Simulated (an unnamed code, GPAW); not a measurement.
# How Sn2SO (model structure) absorbs and reflects light

Aim: the dielectric function of Sn2SO (model structure), and the optical constants that follow from it. The cell was made here by substitution or stacking, whether or not such a phase is known. It was built so: 1 of the 2 S atoms of the cell replaced by O in the Cmcm structure of SnS. The cell is first relaxed with the unnamed code.

Program: GPAW 26.7.0. Level of theory: DFT, PBE, plane-wave PAW (GPAW data sets), scalar-relativistic, RPA, optical limit. Results are calculated unless marked as measured.

Most raw output is cut from this account.

### Step 1. Set-up

It takes space group Amm2 (No. 38, orthorhombic). The conventional cell has a = 3.877 Å, b = 3.850 Å, c = 10.654 Å, α = 90.00°, β = 90.00°, γ = 90.00°. Nearest to Sn lie 1 O at 2.44 Å and 4 S at 2.75 Å. Nearest to Sn lie 1 S at 2.44 Å. Nearest to S lie 5 Sn at 2.44 to 2.75 Å. O has 1 Sn at 2.44 Å nearest. 1 of the 2 S atoms of the cell replaced by O in the Cmcm structure of SnS. Farther neighbours and most contacts between anions are not listed.

### Step 2. Relaxation

The structure was built or cut out here, so it is relaxed before any spectrum is computed.

This step: DFT, PBE, plane-wave PAW, default files, scalar-relativistic, relaxation (unnamed code).

File input.yaml:

```yaml
crystal:
  lattice:
    - [1.924825, -5.32714344, 0.0]
    - [1.924825, 5.32714344, 0.0]
    - [0.0, 0.0, 3.87656414]
  atoms:
    - { symbol: Sn, position: [0.12, 0.88, 0.75] }
    - { symbol: Sn, position: [0.88, 0.12, 0.25] }
    - { symbol: S, position: [0.651, 0.349, 0.25] }
    - { symbol: O, position: [0.349, 0.651, 0.75] }
kpoints:
  mp_grid: { grid: [6, 6, 6] }
scf:
  occupations: { method: fermi_dirac, width: 0.05 }
hamiltonian:
  xc: pbe
output:
  forces: true
  stress: true
relax:
  f_tol: 0.02
  max_steps: 50
  cell: {}
```

On the command line:

```
$ dft run input.yaml --threads 1 --pin off --max-ram 4096MiB --backend cpu --events-out ev --progress --plain --runs-dir out
```

Elapsed: 86 s, on 1 thread of Arm Neoverse V2, shared host; peak memory 0.38 GiB.

The steps of the relaxation:

```
step  energy less that of the first step (eV)  largest force component (eV/Å)  pressure (GPa)  volume (Å³)
   1                                   0.0000                          1.3004            1.49        79.50
   2                                  -0.3728                          0.5572            1.08        83.18
   3                                  -0.0966                          3.5878            3.34        86.35
   4                                  -0.4082                          0.2047           -1.14        86.69
   5                                  -0.4152                          0.0528            0.06        85.60
   6                                  -0.4157                          0.0058           -0.02        85.54
   7                                  -0.4158                          0.0031            0.00        85.51
  8*                                  -0.4270                          0.0058            0.17        85.51
   9                                  -0.4267                          0.0043           -0.01        86.01
  10                                  -0.4267                          0.0029            0.01        86.13
 11*                                  -0.4275                          0.0032            0.02        86.13
```

Relaxation steps marked * repeat the geometry before them on a plane-wave basis chosen anew for their cell, so energy and pressure can jump there. Relaxation step 3 was tried and not accepted.

Forces are held to the 4 operations that the run works with; a distortion that breaks them can't arise in this run.

```
conventional cell, symmetrised  before   after  change
                         a (Å)   3.877   3.912  +0.9 %
                         b (Å)   3.850   3.899  +1.3 %
                         c (Å)  10.654  11.293  +6.0 %
              volume (Å³/atom)   19.87   21.53  +8.3 %
```

The atoms that moved most (Å, as changes of fractional coordinates times the final cell):

```
atom     dx      dy     dz  length
 Sn1  0.000  -0.270  0.000   0.270
  O4  0.000   0.213  0.000   0.213
  S3  0.000   0.029  0.000   0.029
 Sn2  0.000   0.028  0.000   0.028
```

Final coordinates:

```xyz
4
Lattice="1.9494 -5.6463 0.0000 1.9494 5.6463 0.0000 0.0000 0.0000 3.9123" Properties=species:S:1:pos:R:3 pbc="T T T"
Sn    1.9494    4.0212    2.9342
Sn    1.9494   -4.2635    0.9781
S     1.9494   -1.6764    0.9781
O     1.9494    1.9187    2.9342
```

The relaxation ends with a largest force component of 0.0032 eV/Å and a pressure of 0.02 GPa.

### Step 3. Ground state

First the ground state: is it a metal or has it a gap?

This step: DFT, PBE, plane-wave PAW (GPAW data sets), scalar-relativistic, ground state (GPAW 26.7.0).

File gs.py:

```python
from ase import Atoms
from ase.dft.bandgap import bandgap
from gpaw import GPAW, PW, FermiDirac

atoms = Atoms(['Sn', 'Sn', 'S', 'O'],
              cell=[[1.94941907, -5.64632390, 0.00000000],
                    [1.94941907, 5.64632390, 0.00000000],
                    [0.00000000, 0.00000000, 3.91232150]],
              scaled_positions=[[0.14390811, 0.85609189, 0.75000000],
                                [0.87754745, 0.12245255, 0.25000000],
                                [0.64845033, 0.35154967, 0.25000000],
                                [0.33009411, 0.66990589, 0.75000000]],
              pbc=[True, True, True])
atoms.calc = GPAW(mode=PW(500), xc='PBE', kpts={'size': (6, 6, 6), 'gamma': True},
                  occupations=FermiDirac(0.05), maxiter=150, txt='gs.txt')
print('energy (eV)', atoms.get_potential_energy())
print('Fermi level (eV)', atoms.calc.get_fermi_level())
print('valence electrons', atoms.calc.get_number_of_electrons())
print('gap (eV)', bandgap(atoms.calc, output=None)[0])
print('direct gap (eV)', bandgap(atoms.calc, direct=True, output=None)[0])
atoms.calc.write('gs.gpw')
```

On the command line:

```
$ OMP_NUM_THREADS=1 python gs.py
```

This step gave:

```
energy       : -19.35 eV
Fermi energy : 6.201 eV
electrons    : 40
```

The gap, 0.14 eV, is so small that the occupations stay smeared, and the carriers that the smearing makes get a Drude term.

### Step 4. Bands for the response

The response needs many more empty bands than the density does.

This step: DFT, PBE, plane-wave PAW (GPAW data sets), scalar-relativistic, bands at fixed density (GPAW 26.7.0).

File nscf.py:

```python
from ase.dft.bandgap import bandgap
from gpaw import GPAW, FermiDirac

calc = GPAW('gs.gpw').fixed_density(kpts={'size': (10, 10, 8), 'gamma': True}, nbands=67, convergence={'bands': 61},
                                    occupations=FermiDirac(0.05), txt='nscf.txt')
print('gap (eV)', bandgap(calc, output=None)[0])
print('direct gap (eV)', bandgap(calc, direct=True, output=None)[0])
print('top band over the Fermi level (eV)', min(calc.get_eigenvalues(kpt=k)[60] for k in range(len(calc.get_ibz_k_points()))) - calc.get_fermi_level())
calc.write('full.gpw', mode='all')
```

On the command line:

```
$ OMP_NUM_THREADS=1 python nscf.py
```

### Step 5. Dielectric function, RPA

Local fields let the induced charge screen the field inside the cell, which as a rule lowers ε, most along directions where the density is uneven.

This step: DFT, PBE, plane-wave PAW (GPAW data sets), scalar-relativistic, RPA, optical limit (GPAW 26.7.0).

File df.py:

```python
from gpaw.response.df import DielectricFunction

df = DielectricFunction('full.gpw', frequencies={'type': 'nonlinear', 'domega0': 0.03, 'omega2': 8},
                        ecut=30,
                        eta=0.05,
                        nbands=61,
                        rate=0.1,
                        txt='df.txt')
for direction in ['x', 'y', 'z']:
    df.get_dielectric_function(xc='RPA', direction=direction, filename=f'df_{direction}.csv')
```

On the command line:

```
$ OMP_NUM_THREADS=1 python df.py
```

Read-outs, printed or worked out from the files:

| Item | Value |
| --- | --- |
| centre of weight of the strongest loss peak in the window | 16.10 eV |

Some rows of df_x.csv (energy; Re and Im without local fields; Re and Im with them):

```text
0.000000, 137.821087, 0.000000, 136.761424, 0.000000
0.555532, 24.593280, 35.906711, 23.776062, 35.169332
1.143969, 18.396550, 4.198117, 17.263747, 4.116372
1.768324, 9.373200, 12.646397, 8.317313, 12.129156
2.431988, 9.791758, 21.858328, 10.148364, 19.936784
3.138794, 3.355036, 10.418227, 2.453315, 9.953673
3.893091, -2.602338, 9.903091, -3.038818, 9.415168
4.699832, -0.472715, 10.661444, -0.752346, 9.112653
5.564682, -4.512727, 5.171257, -4.435062, 5.055617
6.494155, -2.024395, 3.440112, -2.008009, 3.083456
7.495775, -0.473494, 4.403849, -0.547283, 3.222853
8.578281, -1.081512, 3.055192, -0.614103, 2.413948
9.751884, -0.786689, 2.375988, -0.405681, 1.795403
11.028587, -1.248269, 1.534346, -0.533641, 1.619087
12.422601, -0.836893, 0.773895, -0.788271, 1.117933
13.950874, -0.378873, 0.455182, -0.355824, 0.536507
15.633783, -0.057536, 0.425049, 0.047584, 0.458391
17.496047, 0.219919, 0.323615, 0.294502, 0.340624
19.567954, 0.383636, 0.198229, 0.461917, 0.231550
```

The Im ε has structure finer than the step of the table below, so its rows give means over 1 eV, whole bins alone (the curve runs from 0.305 to 19.9 eV). Peaks (eV: height): E ∥ x 0.6: 35.2, 1.7: 19.8, 2.7: 21.9, 3.6: 16.3; E ∥ y 0.7: 13.7, 1.7: 11.1, 2.7: 11.7, 2.9: 14.0, 3.4: 16.2, 3.7: 14.0, 4.1: 11.5; E ∥ z 0.8: 37.0, 1.2: 21.6, 1.5: 20.0, 2.5: 31.3, 3.5: 12.9.

Sum at mesh points, not converged in k. Table of Im ε by photon energy; means over each step:

```
photon energy (eV)  E ∥ x  E ∥ y  E ∥ z
                 1   11.4   6.76   17.2
                 2   15.6   7.36   16.6
                 3   15.3   12.2   16.0
                 4   10.7   10.4   8.94
                 5   8.21   7.82   7.03
                 6   4.00   4.67   4.43
                 7   2.46   2.84   2.95
                 8   2.69   2.60   2.70
                 9   2.19   1.95   1.94
                10   1.98   1.90   1.70
                11   1.50   1.84   1.28
                12   1.30   1.52   1.20
                13  0.792   1.05  0.950
                14  0.606  0.914  0.612
                15  0.463  0.725  0.463
                16  0.423  0.574  0.384
                17  0.337  0.470  0.321
                18  0.326  0.437  0.325
                19  0.246  0.423  0.270
```

Values under 1 per cm are given as 1; sum at mesh points, not converged in k. The absorption coefficient by photon energy:

```
photon energy (eV)  E ∥ x (1/cm)  E ∥ y (1/cm)  E ∥ z (1/cm)
             0.492         71388         19495          8683
             1.010         80476         59683         1.2e5
             1.486         2.4e5         1.3e5         3.6e5
             1.985         2.5e5         1.3e5         3.1e5
             2.508         7.1e5         3.2e5         9.0e5
             3.018         8.0e5         6.0e5         8.7e5
             3.510         9.6e5         8.2e5         9.1e5
             3.980         1.0e6         8.3e5         1.2e6
             4.516         9.3e5         1.0e6         8.3e5
             4.981         1.2e6         1.1e6         1.1e6
             5.515         1.4e6         1.2e6         1.2e6
             6.021         1.2e6         1.1e6         1.3e6
             6.494         1.1e6         1.1e6         1.1e6
             6.985         9.4e5         1.1e6         1.2e6
             7.496         1.0e6         9.2e5         9.7e5
             8.026         1.3e6         1.1e6         1.3e6
             8.516         1.0e6         1.1e6         1.1e6
             9.023         1.2e6         1.1e6         1.2e6
             9.483         1.1e6         9.5e5         1.1e6
            10.026         1.2e6         9.4e5         1.3e6
            10.519         1.3e6         1.1e6         1.2e6
            11.029         1.2e6         1.2e6         1.1e6
            11.479         1.2e6         1.1e6         1.0e6
            12.023         1.2e6         1.3e6         1.2e6
            12.504         1.3e6         1.2e6         1.1e6
            13.000         1.1e6         1.0e6         1.0e6
            13.512         1.1e6         1.1e6         1.1e6
            14.040         9.2e5         1.1e6         9.5e5
            14.493         8.4e5         9.8e5         8.5e5
            14.960         8.0e5         9.8e5         8.2e5
            15.536         7.3e5         8.0e5         6.8e5
            16.031         5.9e5         8.4e5         5.6e5
            16.541         6.6e5         7.4e5         6.0e5
            16.959         5.2e5         6.9e5         4.7e5
            17.496         4.9e5         5.9e5         4.4e5
            18.049         4.4e5         5.7e5         4.3e5
            18.504         4.5e5         5.9e5         4.6e5
            18.969         3.5e5         6.1e5         3.8e5
            19.447         3.5e5         5.5e5         3.5e5
```

The reflectivity at normal incidence has structure finer than the step of the table below, so its rows give means over 0.5 eV, whole bins alone (the curve runs from 0.305 to 19.9 eV). Peaks (eV: height): E ∥ x 0.56: 58.1, 1.66: 48.5, 2.78: 55.4, 3.76: 58.3, 5.42: 56.6, 6.76: 51.5, 8.09: 41.3; E ∥ y 0.62: 43.9, 1.63: 38.9, 2.24: 38.9, 3.43: 47.7, 3.76: 47.1, 4.61: 45.8, 5.92: 50.7; E ∥ z 0.81: 58.9, 1.18: 50.0, 1.45: 48.7, 2.82: 61.2, 4.02: 57.8, 6.07: 52.6, 6.76: 47.8.

Sum at mesh points, not converged in k. Reflectivity at normal incidence against photon energy; means over each step:

```
photon energy (eV)  E ∥ x (%)  E ∥ y (%)  E ∥ z (%)
               1.0       35.7       33.4       49.7
               1.5       45.3       35.2       42.6
               2.0       41.7       32.2       44.2
               2.5       50.3       36.4       56.0
               3.0       44.9       39.3       54.2
               3.5       48.2       43.8       45.4
               4.0       47.8       40.6       50.7
               4.5       42.2       41.6       38.6
               5.0       46.8       40.9       41.9
               5.5       54.4       43.7       46.3
               6.0       48.9       44.8       47.6
               6.5       47.7       39.3       40.9
               7.0       39.1       38.0       43.0
               7.5       28.7       27.3       31.5
               8.0       35.5       28.8       39.3
               8.5       30.6       29.2       36.8
               9.0       31.8       26.7       32.7
               9.5       29.5       20.8       31.8
              10.0       27.7       20.2       31.5
              10.5       33.1       21.3       33.3
              11.0       31.1       23.0       29.0
              11.5       29.0       22.9       25.2
              12.0       32.6       27.4       30.1
              12.5       36.3       26.5       28.5
              13.0       36.7       23.4       26.6
              13.5       30.0       21.3       33.2
              14.0       32.7       20.6       29.9
              14.5       26.9       19.4       27.0
              15.0       24.2       21.8       25.0
              15.5       17.8       17.2       20.0
              16.0       16.4       15.3       14.5
              16.5       14.5       13.3       13.1
              17.0       11.8       11.2       10.6
              17.5       8.71       8.80       7.26
              18.0       7.54       7.02       7.16
              18.5       7.60       6.37       6.04
              19.0       5.22       5.94       4.68
              19.5       4.03       4.94       3.67
```

The loss function −Im 1/ε at q → 0 has structure finer than the step of the table below, so its rows give means over 1 eV, whole bins alone (the curve runs from 0.305 to 19.9 eV). Peaks (eV: height): E ∥ x 15.2: 2.55, 15.9: 2.55, 16.6: 2.47, 18.5: 1.68; E ∥ y 16.5: 1.85; E ∥ z 15.6: 2.61, 16.6: 2.34.

Sum at mesh points, not converged in k. Table of loss function −Im 1/ε at q → 0 by energy loss; means over each step:

```
energy loss (eV)   E ∥ x   E ∥ y   E ∥ z
               1  0.0303  0.0327  0.0257
               2  0.0366  0.0444  0.0351
               3  0.0655  0.0548  0.0688
               4  0.0946  0.0953   0.109
               5   0.108   0.124   0.135
               6   0.163   0.181   0.175
               7   0.319   0.307   0.269
               8   0.330   0.367   0.303
               9   0.408   0.492   0.422
              10   0.457   0.526   0.497
              11   0.556   0.535   0.674
              12   0.609   0.612   0.724
              13   0.924   0.899   0.902
              14    1.39    1.08    1.38
              15    2.11    1.39    2.13
              16    2.21    1.69    2.31
              17    2.10    1.74    1.94
              18    1.57    1.39    1.40
              19    1.13    1.19    1.05
```

The Im ε, E ∥ x has structure finer than the step of the table below, so its rows give means over 0.5 eV, whole bins alone (the curve runs from 0.305 to 19.9 eV). Peaks (eV: height): without local fields 0.56: 35.9, 1.66: 20.7, 2.28: 23.8, 3.55: 17.1; with local fields 0.56: 35.2, 1.66: 19.8, 2.74: 21.9, 3.55: 16.3.

Sum at mesh points, not converged in k. The Im ε, E ∥ x by photon energy; means over each step:

```
photon energy (eV)  without local fields  with local fields
               1.0                  6.19               6.11
               1.5                  14.2               13.7
               2.0                  13.4               12.4
               2.5                  21.8               20.6
               3.0                  13.2               13.0
               3.5                  16.0               15.3
               4.0                  9.81               9.26
               4.5                  9.82               8.61
               5.0                  9.66               8.49
               5.5                  6.28               6.00
               6.0                  4.48               4.05
               6.5                  3.39               3.10
               7.0                  2.34               1.97
               7.5                  4.04               2.94
               8.0                  3.69               2.85
               8.5                  2.79               2.19
               9.0                  2.69               2.26
               9.5                  2.25               1.89
              10.0                  2.47               2.03
              10.5                  1.82               1.80
              11.0                  1.41               1.48
              11.5                  1.14               1.41
              12.0                 0.956               1.30
              12.5                 0.778               1.04
              13.0                 0.634              0.746
              13.5                 0.651              0.750
              14.0                 0.506              0.574
              14.5                 0.469              0.519
              15.0                 0.410              0.452
              15.5                 0.431              0.450
              16.0                 0.362              0.402
              16.5                 0.341              0.403
              17.0                 0.292              0.319
              17.5                 0.315              0.332
              18.0                 0.316              0.320
              18.5                 0.253              0.294
              19.0                 0.240              0.243
              19.5                 0.211              0.236
```

Optical constants at common wavelengths, from n + ik = √ε:

```
wavelength (nm)   n x    k x  R (%) x   1/α x   n y    k y  R (%) y   1/α y
           1550  3.42  1.096     34.1  113 nm  3.47  0.944     33.5  131 nm
            800  4.60  1.706     46.3   37 nm  3.82  1.107     37.6   58 nm
            532  4.11  2.476     49.0   17 nm  3.20  1.269     33.6   33 nm
            450  3.10  3.285     55.2   11 nm  3.28  1.434     35.6   25 nm
            308  1.74  2.397     47.5   10 nm  2.57  2.204     41.6   11 nm
            248  1.60  2.347     47.8  8.4 nm  1.87  2.227     43.3  8.9 nm
            193  0.86  1.741     47.0  8.8 nm  1.07  1.659     39.3  9.3 nm
```

In reflection the computed colour is faintly blue: x = 0.295, y = 0.318, luminous reflectivity 44 %.

### Step 6. Summary of results

```
centre of weight of the strongest loss peak in the window, first axis : 16.1 eV
```

What this shows: At this level (PBE, RPA) Sn2SO is a semimetal or has a tiny gap, with few carriers whose number hangs on mesh and smearing,. The mesh is too coarse to trust the carriers' weight, the reflectivity or the colour to better than tens of per cent. The cell grew by 8.3 % in volume. In reflection the computed colour is faintly blue: x = 0.295, y = 0.318, luminous reflectivity 44 %. The carriers' damping of 0.1 eV is typed, not computed; it shapes the response at the lowest energies. Spin-orbit coupling is left out although heavy atoms are present. The gap is so small that the smearing puts carriers across it; at a true gap they would be absent, and excitons are missing too. In this version of GPAW the matrix elements of the optical limit are incomplete, which can lower ε − 1 by up to a tenth where first-row anions or d states rule, and shift it by more in d metals. GPAW's carrier term has the form −ωp²/(ω + i·rate)², which damps like twice the rate and fails at low energy, so the curves leave the lowest energies out. The sum runs over mesh points 0.20 Å⁻¹ apart with no interpolation, so peaks are partly noise of the mesh, and the Drude plasma energy, a sum over the Fermi surface, isn't converged.

[Machine, clock and banner lines and Python warnings are left out of the logs.]

[Logs are printed without paths, hosts, clocks, repeated set-up lines and the standing remarks that a program may print on its own settings, such as how far it seeks lower states.]

[Hosts, paths, dates, database ids (printed as entryN), source tags and the programs' standing remarks are cut or masked in the printed files.]
